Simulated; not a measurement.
# Bands by layer and vacuum level of bilayer T-CdCl2, part 2 of 3

How far below the vacuum do the levels of bilayer T-CdCl2 lie, and where along the normal do they sit?

DFT, PBEsol, plane-wave PAW, default files, scalar-relativistic (the session's first sound run).

So far, gap on the k-mesh (eV): step 2 (relaxing the atoms) 3.79.

### Step 3. Bands by layer

This is the main run. States are solved along the surface zone's path and weighed by where they lie along the normal, since photoemission sees the top layers.

Input file input.yaml:

```yaml
crystal:
  lattice:
    - [3.7783254248, 0.0, 0.0]
    - [-1.8891627124, 3.2721258016, 0.0]
    - [0.0, 0.0, 23.73]
  atoms:
    - { symbol: Cl, position: [0.0, 0.0, 0.6806902062] }
    - { symbol: Cd, position: [0.3333333333, 0.6666666667, 0.61979454] }
    - { symbol: Cl, position: [0.6666666667, 0.3333333333, 0.5593843076] }
    - { symbol: Cl, position: [0.3333333333, 0.6666666667, 0.4406156924] }
    - { symbol: Cd, position: [0.6666666667, 0.3333333333, 0.38020546] }
    - { symbol: Cl, position: [0.0, 0.0, 0.3193097938] }
kpoints:
  mp_grid: { grid: [12, 12, 1] }
scf:
  occupations: { method: fermi_dirac, width: 0.02 }
  n_extra_bands: 9
hamiltonian:
  xc: pbesol
  pseudopotentials: { kind: paw }
output:
  forces: true
  write_potential: true
  volumetric_format: []
  efg: { contact_densities: true }
  dos:
    projected: true
    de: 0.05
    e_range: [-30, 12]
    method: { smearing: { sigma: 0.12, scheme: gaussian } }
  eigenstates:
    kpoints:
      - [0.33333333, 0.33333333, 0.0]
      - [0.31666667, 0.31666667, 0.0]
      - [0.3, 0.3, 0.0]
      - [0.28333333, 0.28333333, 0.0]
      - [0.26666667, 0.26666667, 0.0]
      - [0.25, 0.25, 0.0]
      # [... 40 more points ...]
      - [0.36666667, 0.26666667, 0.0]
      - [0.35, 0.3, 0.0]
    e_range: [-8.0, 6.0]
    unfold:
      supercell_matrix: [[1, 0, 0], [0, 1, 0], [0, 0, 1]]
      layers:
        axis: 3
        edges: [0.150747, 0.410411, 0.410511, 0.589489, 0.589589, 0.849252]
```

Command:

```sh
dft run input.yaml --threads 4 --pin off --max-ram 12288MiB --backend cpu --events-out ev --progress --plain --runs-dir out
```

Numbers of over 12 decimals in the logs are rounded to 6 here.

Log:

```text
[...]
Cd: output.efg is read without spin–orbit coupling, which moves field gradients at and beside such atoms by some per cent and up to a factor of two; PAW files take it under magnetization.noncollinear and magnetization.spin_orbit
[...]
Crystal: 6 atoms, lattice volume = 293.378 Å³
Basis set: ecut = 420 eV, 5719 PW (Γ), exchange–correlation on 54×54×320 points (8 copies of the dense FFT grid, shifted against one another)
Bands: 43, of which v1, the nominal top of the filled ones, is band 34 counted from 1 (33 counted from 0)
Symmetry: 12 space group operations
[...]
k-points: 19 of 144
[...]
SCF iter   1: F=—  HF=-20617.857413 eV  |F-HF|=—  |Δ(HF+E_count)|=         —  Δρ=3.53e-3  dr2=4.35e-2  ethr=1.77e-3  ⟨swp⟩=12.8  Hψ=4430  notcnv=0  defer=3
[...]
SCF iter   7: F=-20617.843833 eV  HF=-20617.843833 eV  |F-HF|=4.99e-8  |Δ(HF+E_count)|=   7.71e-8  Δρ=3.90e-6  dr2=4.12e-8  ethr=1.47e-10  ⟨swp⟩=19.6  Hψ=6982  notcnv=0
SCF 1 converged in 7 iterations: F = -20617.843833 eV  dr2 = 4.12e-8
[...]
NSCF: frozen V_eff on 48 k-points
SCF converged after 7 iterations
Free energy (F): -20617.843833 eV
[...]
Internal energy: -20617.843833 eV  (E = F + TS)
E sigma→0 (E₀):  -20617.843833 eV
Fermi energy:    -0.011289 eV
[...]
--- Forces (eV/Å), atoms counted from 1 ---
  atom   1  Cl     0.00000000    -0.00000000     0.03984384
  atom   2  Cd     0.00000000    -0.00000000     0.05478167
  atom   3  Cl    -0.00000000     0.00000000     0.02153923
  atom   4  Cl    -0.00000000    -0.00000000    -0.02153923
  atom   5  Cd     0.00000000     0.00000000    -0.05478167
  atom   6  Cl     0.00000000     0.00000000    -0.03984384
  max |Σ_I F_I| component: 1.85e-17 eV/Å
--- PAW observables at the nuclei: V_zz in 10²¹ V/m², potentials from the cell's mean, atoms counted from 1 ---
  atom   1  Cl V_zz =    -2.767462   η = 0.0000   by run symmetry: allowed
            electrostatic potential = -1768.767810 V   contact ρ = 24019.212524 e/Å³
  atom   2  Cd V_zz =    +1.594838   η = 0.0000   by run symmetry: allowed
            electrostatic potential = -7695.946586 V   contact ρ = 1034341.239731 e/Å³
  atom   3  Cl V_zz =    -2.805346   η = 0.0000   by run symmetry: allowed
            electrostatic potential = -1768.726484 V   contact ρ = 24019.392642 e/Å³
  atom   4  Cl V_zz =    -2.805346   η = 0.0000   by run symmetry: allowed
            electrostatic potential = -1768.726484 V   contact ρ = 24019.392642 e/Å³
  atom   5  Cd V_zz =    +1.594838   η = 0.0000   by run symmetry: allowed
            electrostatic potential = -7695.946586 V   contact ρ = 1034341.239731 e/Å³
  atom   6  Cl V_zz =    -2.767462   η = 0.0000   by run symmetry: allowed
            electrostatic potential = -1768.767810 V   contact ρ = 24019.212524 e/Å³
--- Band table (eV; the first three rows and the last of 19) ---
  k-point 0: bands = [... 30 lower, -2.0021, -2.0021, -1.9313, -1.9313, 1.8558, 2.4780, 4.1537, 4.2160, ... 5 higher]
  k-point 1: bands = [... 30 lower, -2.1532, -2.0948, -2.0212, -1.9414, 2.0912, 2.6294, 4.4080, 4.4801, ... 5 higher]
  k-point 2: bands = [... 30 lower, -2.5167, -2.1698, -2.0608, -1.9598, 2.6153, 2.9467, 4.9383, 5.0880, ... 5 higher]
  k-point 18: bands = [... 30 lower, -2.4285, -2.3255, -2.3255, -2.2196, 3.5052, 3.5052, 6.1602, 6.4081, ... 5 higher]
```

Elapsed: 7.5 s, on 4 threads of Intel Xeon Platinum 8488C (Sapphire Rapids), shared host; peak memory 0.86 GiB.

This step gave:

- free energy: -20617.8438 eV
- Fermi energy: -0.01129 eV
- zero of energy: valence-band maximum
- share of occupied states in no projected shell: 0.0074 of the occupied states in the window
- ionisation potential, upper face: 7.867 eV
- ionisation potential, lower face: 7.867 eV

A(k,E), total over k along the path and E. Zero: valence-band maximum.

Values in eV⁻¹, 12 rows by 16 columns, each cell a mean:
```
1.8 2.0 1.9 1.9 1.7 0.6 0.1 0.3 1.1 1.8 1.9 1.9 1.6 1.9 2.1 1.8
0.0 0.0 0.0 0.1 0.4 1.5 2.0 1.8 1.0 0.1 0.1 0.2 0.5 0.2 0.0 0.0
0.0 0.0 0.0 0.0 0.0 0.1 0.2 0.1 0.0 0.0 0.0 0.0 0.0 0.0 0.0 0.0
0.0 0.0 0.0 0.0 0.0 0.0 0.0 0.0 0.0 0.0 0.0 0.0 0.0 0.0 0.0 0.0
0.0 0.0 0.0 0.0 0.1 0.1 0.1 0.1 0.1 0.1 0.0 0.0 0.0 0.0 0.0 0.0
0.3 0.6 0.8 0.8 0.9 1.9 3.2 2.6 1.7 1.5 1.6 1.5 1.5 1.1 0.6 0.3
4.0 3.8 3.7 5.0 5.8 7.0 6.5 6.7 6.9 4.6 2.9 2.5 2.4 2.8 3.9 3.9
2.0 2.7 3.1 3.8 3.5 1.3 0.9 1.0 2.1 3.8 3.8 4.1 4.0 4.1 3.4 2.1
4.1 3.2 2.5 0.7 0.8 1.2 1.4 1.2 1.1 0.7 2.0 1.9 1.5 1.8 2.8 3.8
2.1 1.9 2.0 1.9 1.5 1.0 1.0 1.0 1.2 1.8 2.0 2.1 2.6 2.3 1.9 2.1
0.1 0.1 0.1 0.1 0.0 0.1 0.1 0.1 0.0 0.0 0.1 0.1 0.1 0.1 0.1 0.1
0.4 0.4 0.2 0.2 0.1 0.2 0.3 0.2 0.2 0.1 0.3 0.6 0.9 0.8 0.5 0.4
```
Columns: k along the path (Å⁻¹) from 0 to 2.62; rows upwards: E (eV) from -5.78 to 5.53.

A(k,E), top over k along the path and E. Zero: valence-band maximum.

Ten even steps from '0' (0.01 eV⁻¹) to '9' (2.44 eV⁻¹), each cell a mean:
```
444544420000000001121100013444
000000024310001233223443432000
000000000222222200000000000000
000000000002220000000000000000
000000000000000000000000000000
000000000000000000000000000000
000000000000000000000000000000
000000000000000000000000000000
000000000000000000000000000000
000000000000000000000000000000
001111111246764333233333221100
887656677876767743344555567888
001234446877677999631000000000
013432475210101243467787753210
664456410000000002320001135676
664431000001211000023210012446
000012344433333444322234332100
443432100000000000023344443344
000000000000000000000000000000
000000000000000000000000000000
000000000000000000000000000000
111000000000000000001123221111
```
Columns: k along the path (Å⁻¹) from 0 to 2.62; rows upwards: E (eV) from -5.78 to 5.53.

A(k,E), middle over k along the path and E. Zero: valence-band maximum.

Ten even steps from '_' (0.01 eV⁻¹) to '@' (3.25 eV⁻¹), each cell a mean:
```
--::--------::..____________________......________..::--::--
______________..--::..______....::::::..::::--::::::..______
__________________..::......::..____________________________
______________________..::..________________________________
____________________________________________________________
____________________________________________________________
____________________________________________________________
____________________________________________________________
____________________________________________________________
____________________________________________________________
____......::....::::==**##**====------------------::....____
%%%%##**++****##@@@@%%##%%####%%++==--============++####%%%%
____....--==++==++%%@@@@@@@@@@@@@@@@++--..__________________
__..--==--::--**##--..______..--++--++**%%%%%%%%##++--::..__
**++==--==++++--__________________::==::____....::--++**##**
****++==--..__________......__________----::..____..::====**
________....::==------------------==--....::--------::..____
==--------::..________________________::----======------====
____________________________________________________________
____________________________________________________________
____________________________________________________________
____________________________________________________________
```
Columns: k along the path (Å⁻¹) from 0 to 2.62; rows upwards: E (eV) from -5.78 to 5.53.

Peaks of A(k,E) at the labelled points: for each region the eleven nearest the zero at most, each over 6 % of that point's highest, and the highest may be left out; weight and spread sum the levels within three half widths or 0.3 eV, so near peaks share levels. Peaks of the spectral function, the first 40 of 83 rows:

```csv
point,weight on,E (eV),A (1/eV),weight near the peak,rms spread of levels (eV)
K,total,-3.48,12.47,2,0
K,total,-2.3,16.09,4,0.079
K,total,-2.16,8.351,6,0.187
K,total,-1.9,13.17,3,0.114
K,total,-0.48,9.368,4,0.074
K,total,-0.4,15,4,0.074
K,total,-0.3,9.258,4,0.074
K,total,5.44,12.68,2,0
K,top,-3.48,3.741,0.599,0
K,top,-2.3,5.312,1.21,0.074
K,top,-2.16,2.408,1.821,0.186
K,top,-1.9,4.019,0.886,0.112
K,top,-0.48,3.058,1.217,0.078
K,top,-0.4,4.199,1.217,0.078
K,top,-0.3,2.84,1.217,0.078
K,top,5.44,4.387,0.692,0
K,middle,-3.48,4.986,0.8,0
K,middle,-2.32,5.495,1.578,0.086
K,middle,-2.16,3.532,2.355,0.189
K,middle,-1.9,5.123,1.228,0.117
K,middle,-0.4,6.59,1.564,0.067
K,middle,5.44,3.895,0.615,0
Γ,total,-3.06,6.51,1,0
Γ,total,-2.7,6.484,1,0
Γ,total,-1.14,6.562,1,0
Γ,total,-0.72,16.32,5,0.088
Γ,total,-0.64,16.66,5,0.088
Γ,total,-0.48,8.4,5,0.088
Γ,total,-0.06,17.66,4,0.035
Γ,total,-0.02,17.49,4,0.035
Γ,total,3.78,6.298,1,0
Γ,total,4.4,6.217,1,0
Γ,top,-3.06,1.916,0.293,0
Γ,top,-2.7,2.368,0.367,0
Γ,top,-1.14,2.143,0.331,0
Γ,top,-0.72,3.85,1.283,0.088
Γ,top,-0.64,4.462,1.283,0.088
Γ,top,-0.48,2.346,1.283,0.088
Γ,top,-0.06,5.569,1.221,0.035
Γ,top,3.78,2.042,0.324,0
```

The DOS has structure finer than the step of the table below, so its rows give means over 1 eV, whole bins alone (the curve runs from -15.7 to 8.55 eV). Peaks (eV: height): total -13.2: 22.1, -6.1: 38.7, -0.2: 14.1, 5.1: 6.75; Cl 3p -6.4: 2.08, -3.4: 4.65, -1.6: 8.23, -0.2: 13.1; Cd 4d -6.1: 37.2; Cd 5s -13.6: 0.517, -3.4: 1.90, 5.1: 4.04; Cl 3s -13.2: 21.2.

* holds the states left over by the projection beside any projected weight of its own. DOS against E, zero at the valence-band maximum; means over each step; values in states/eV/cell:

```csv
E (eV),total,Cl 3p,Cd 4d,Cd 5s,Cl 3s,Cd 5p*
-15,0,0,0,0,0,0
-14,1.14,0.00843,0.00349,0.160,0.968,2.8e-4
-13,6.86,0.0331,0.157,0.138,6.52,0.00198
-12,0,0,0,0,0,0
-11,0,0,0,0,0,0
-10,0,0,0,0,0,0
-9,0,0,0,0,0,0
-8,0,0,0,0,0,0
-7,1.49,0.116,1.37,0.00163,0.00491,0.00283
-6,18.5,0.814,17.5,0.0335,0.150,0.0222
-5,7.9e-5,0,7.5e-5,0,0,0
-4,0.654,0.432,0.0347,0.175,0.00981,0.00307
-3,4.77,3.55,0.184,0.817,0.150,0.0681
-2,5.36,5.03,0.137,0.0180,0.0168,0.159
-1,6.69,6.37,0.179,0.0123,0.0130,0.113
0,6.53,6.06,0.430,0.00257,0.00347,0.0320
1,0,0,0,0,0,0
2,0,0,0,0,0,0
3,4.7e-5,0,0,3.0e-5,0,0
4,0.236,0.0602,2.0e-4,0.145,0.0264,0.00454
5,3.65,1.07,0.00201,2.19,0.118,0.273
6,0.289,0.0358,5.9e-5,0.0704,0.00123,0.182
7,2.37,0.0446,3.6e-4,0.0327,0.00580,2.29
8,3.45,0.0637,6.4e-4,0.0221,0.00351,3.36
```

This run's widths, added to any smearing of the DOS itself: Gaussian 0.3 eV, Lorentzian 0.05 eV. The intensity by binding energy, zero at the valence-band maximum; values in % of the maximum within 13 eV:

```csv
binding energy (eV),21.2 eV,40.8 eV,1486.7 eV,8047.8 eV,9251.7 eV
-1.0,0.543,0.0345,0.0547,0.0535,0.0551
-0.5,1.78,0.0954,0.161,0.146,0.149
0.0,63.9,3.15,5.54,4.77,4.79
0.5,83.4,3.89,6.69,5.74,5.79
1.0,51.9,1.58,3.43,2.96,3.02
1.5,69.5,2.06,4.61,4.14,4.25
2.0,42.2,1.46,3.06,2.87,2.96
2.5,33.4,1.23,2.54,2.65,2.79
3.0,29.0,1.38,3.14,7.72,9.05
3.5,27.5,1.55,3.44,10.1,12.1
4.0,1.09,0.172,0.236,0.427,0.484
4.5,0.436,0.222,0.239,0.279,0.290
5.0,0.467,0.463,0.474,0.495,0.501
5.5,1.94,3.03,3.03,3.06,3.06
6.0,52.8,86.7,86.6,86.7,86.7
6.5,37.4,52.3,52.3,51.9,51.9
7.0,1.01,1.37,1.38,1.38,1.39
7.5,0.286,0.359,0.365,0.378,0.381
8.0,0.157,0.180,0.185,0.200,0.204
8.5,0.104,0.109,0.115,0.134,0.138
9.0,0.0763,0.0742,0.0807,0.104,0.109
9.5,0.0592,0.0545,0.0624,0.0916,0.0979
10.0,0.0479,0.0426,0.0526,0.0912,0.0995
10.5,0.0398,0.0354,0.0489,0.103,0.114
11.0,0.0337,0.0319,0.0517,0.132,0.149
11.5,-,0.0325,0.0652,0.200,0.228
12.0,-,0.0424,0.109,0.384,0.442
12.5,-,0.110,0.345,1.33,1.54
13.0,-,5.11,16.9,66.5,76.9
13.5,-,2.77,12.1,51.2,59.6
14.0,-,0.219,1.03,4.54,5.31
14.5,-,0.0330,0.107,0.419,0.485
15.0,-,0.0192,0.0534,0.196,0.227
15.5,-,0.0136,0.0338,0.117,0.135
```

Maxima picked by a test of local sharpness, so broad peaks and shoulders can be missing; peaks within 0.45 eV of a curve's cut are left out. Valence peaks, by row:

```csv
photon energy (eV),binding energy (eV),height (% of the maximum within 13 eV),main shell,its share (%)
21.2,6.18,63.26,Cd 4d,81.64
21.2,3.28,36.39,Cl 3p,98.38
21.2,2.48,33.59,Cl 3p,99.05
21.2,1.48,69.84,Cl 3p,99.48
21.2,0.23,100,Cl 3p,98.51
40.8,13.18,8.289,Cl 3s,84.76
40.8,6.13,100,Cd 4d,99.64
40.8,0.23,4.921,Cd 4d,56.32
1487,13.18,29,Cl 3s,95.22
1487,6.13,100,Cd 4d,98.82
1487,3.33,4.444,Cl 3p,47.76
1487,1.53,4.634,Cl 3p,86.88
1487,0.23,8.546,Cl 3p,67.5
8048,13.18,115.5,Cl 3s,97.91
8048,6.13,100,Cd 4d,97.02
8048,3.33,13.1,Cd 5s,66.88
8048,1.53,4.162,Cl 3p,75.43
8048,0.23,7.359,Cl 3p,61.34
9252,13.18,133.8,Cl 3s,97.98
9252,6.13,100,Cd 4d,96.58
9252,3.33,15.64,Cd 5s,70.55
9252,1.53,4.277,Cl 3p,73.9
9252,0.23,7.404,Cl 3p,61.39
```

The planar mean, electrostatic potential oscillates, so the rows of the table below give means over windows of 1 Å about each position, cut where the curve ends. Its maxima inside the range that stand out by 2 % of the span (Å: eV): 8.3: -1.39, 9.6: -1.56, 11.9: 7.23, 14.1: -1.56, 15.4: -1.39. Its minima: 7.7: -3.18, 9.0: -3.34, 10.4: -3.27, 13.3: -3.27, 14.7: -3.34, 16.0: -3.18.

From the valence-band maximum. Table of planar mean, electrostatic potential by z; means over each step:

z (Å), planar mean, electrostatic potential (eV) and a bar from the least value:
```
        0       7.87 ##############################
        1       7.87 ##############################
        2       7.87 ##############################
        3       7.87 ##############################
        4       7.87 ##############################
        5       7.86 ##############################
        6       7.58 #############################
        7       2.32 ##############
        8      -2.27 #
        9      -2.72 
       10      -2.35 #
       11       1.95 #############
       12       6.70 ###########################
       13      -0.48 ######
       14      -2.18 ##
       15      -2.47 #
       16      -2.32 #
       17       4.74 #####################
       18       7.75 ##############################
       19       7.86 ##############################
       20       7.87 ##############################
       21       7.87 ##############################
       22       7.87 ##############################
       23       7.87 ##############################
```

The intensity has structure finer than the step of the table below, so its rows give means over 1 eV, whole bins alone (the curve runs from -15.7 to 1.45 eV). Peaks (eV: height): Cl K-beta -0.4: 99.9; Cl K-beta, E along x -0.4: 90.7; Cl K-beta, E along y -0.4: 90.7; Cl K-beta, E along z -0.4: 118; Cl L2,3 -13.2: 97.4.

Shapes are the site's partial DOS without matrix elements, which overweights lines from ligand s bands. Table of intensity by emission energy less the core level's binding energy, zero at the valence-band maximum; means over each step; values in % of the unpolarised maximum:

```csv
emission energy less the core level's binding energy (eV),Cl K-beta,"Cl K-beta, E along x","Cl K-beta, E along y","Cl K-beta, E along z","Cl L2,3"
-15,0.228,0.214,0.214,0.258,0.333
-14,0.417,0.307,0.307,0.635,11.0
-13,0.605,0.402,0.402,1.01,48.0
-12,0.396,0.371,0.371,0.445,0.753
-11,0.454,0.454,0.454,0.455,0.181
-10,0.586,0.595,0.595,0.567,0.0842
-9,0.822,0.846,0.846,0.775,0.0504
-8,1.38,1.45,1.45,1.24,0.0375
-7,4.90,5.47,5.47,3.78,0.131
-6,9.34,9.68,9.68,8.65,1.12
-5,5.00,5.17,5.17,4.67,0.0440
-4,16.3,17.8,17.8,13.3,0.168
-3,45.8,46.3,46.3,44.8,1.11
-2,69.2,73.2,73.2,61.3,0.168
-1,88.5,86.5,86.5,92.5,0.114
0,70.2,64.5,64.5,81.4,0.0366
```

Sums over each group's atoms; left-over states aren't shared out by site. Site centres, by row:

```csv
group,element,shell,occupied states,centre of occupied part (eV),centre up to the window's top (eV)
layer 1,Cl,3s,1.958,-12.84,-12.49
layer 1,Cl,3p,5.604,-1.568,-1.195
layer 2,Cd,5s,0.6792,-5.573,1.303
layer 2,Cd,4d,9.99,-6.001,-5.999
layer 3,Cl,3s,1.958,-12.89,-12.54
layer 3,Cl,3p,5.603,-1.645,-1.271
other layers,Cl,3s,3.916,-12.86,-12.52
other layers,Cl,3p,11.21,-1.606,-1.233
other layers,Cd,5s,0.6792,-5.573,1.303
other layers,Cd,4d,9.99,-6.001,-5.999
```

Window up to 8.5 eV. Shell moments, by row:

```csv
element,shell,occupied states an atom,centre of occupied part (eV),rms width of occupied part (eV),centre up to the window's top (eV),rms width up to the window's top (eV)
Cl,3s,1.958,-12.86,1.89,-12.52,3.099
Cl,3p,5.604,-1.606,1.506,-1.233,2.15
Cd,5s,0.6792,-5.573,4.257,1.303,5.718
Cd,5p*,0.201,-2.074,1.587,7.032,2.391
Cd,4d,9.99,-6.001,1.281,-5.999,1.291
```

[end of part 2 of 3]

[Logs are printed without paths, hosts, clocks, repeated set-up lines and the standing remarks that a program may print on its own settings, such as how far it seeks lower states.]

[Hosts, paths, dates, database ids (printed as entryN), source tags and the programs' standing remarks are cut or masked in the printed files.]

[Maps of the electrostatic potential energy from the program leave out the sawtooth potential of an applied field or a dipole correction, so their vacuum need not be flat; work functions include it.]
